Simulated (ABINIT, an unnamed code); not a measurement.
Planning a run of ABINIT 10.8.3.22 (patched build) on CsH (Fm-3m). The input:

```
acell 3*1.0 Angstrom
rprim 
  -0.000000000000 3.188000000000 3.188000000000
  3.188000000000 -0.000000000000 3.188000000000
  3.188000000000 3.188000000000 -0.000000000000
ntypat 2
znucl 55 1
natom 2
typat 1 2
xred 
  0.000000000000 0.000000000000 0.000000000000
  0.500000000000 0.500000000000 0.500000000000
pp_dirpath "pseudos"
pseudos "Cs.upf, H.upf"
ecut 31
ngkpt 4 4 4
nshiftk 1
shiftk 0 0 0
kptopt 1
chksymbreak 0
iscf -2
irdden 1
istwfk *1
nband 40
nbdbuf 4
tolwfr 1e-09
nstep 60
prtvol 0
indata_prefix "in"
outdata_prefix "out"
tmpdata_prefix "tmp"
```

The database entry behind the starting cell differs from later determinations by our own check (0.1 to 0.3 % short, probably kX units), so it need not match the best structure at ambient conditions.

```sh
abinit run.abi > log
```

Estimate wall time and host memory on 1 MPI rank of Arm Neoverse V2, shared host.

It took 20 s; on shared hardware allow 10 s to 41 s. Peak host memory was 0.08 GiB.

[Paths, hosts, dates, memory and timing lines, banners, echoed tables and standing remarks are left out of the program output.]

[Logs are printed without paths, hosts, clocks, repeated set-up lines and the standing remarks that a program may print on its own settings, such as how far it seeks lower states.]

[Runs of the session that timed out or met a known fault of the program may be left out.]

[Hosts, paths, dates, database ids (printed as entryN), source tags and the programs' standing remarks are cut or masked in the printed files.]

[G0W0 gaps are taken among the corrected bands and points alone; a level outside them can change the order at an edge.]

[Where the unnamed code stands beside ABINIT at settings called matched, ABINIT's density can come from a denser mesh and the files from another edition; pairs whose starting gaps differed by over 0.03 eV were left out, so agreement reads better than it is.]
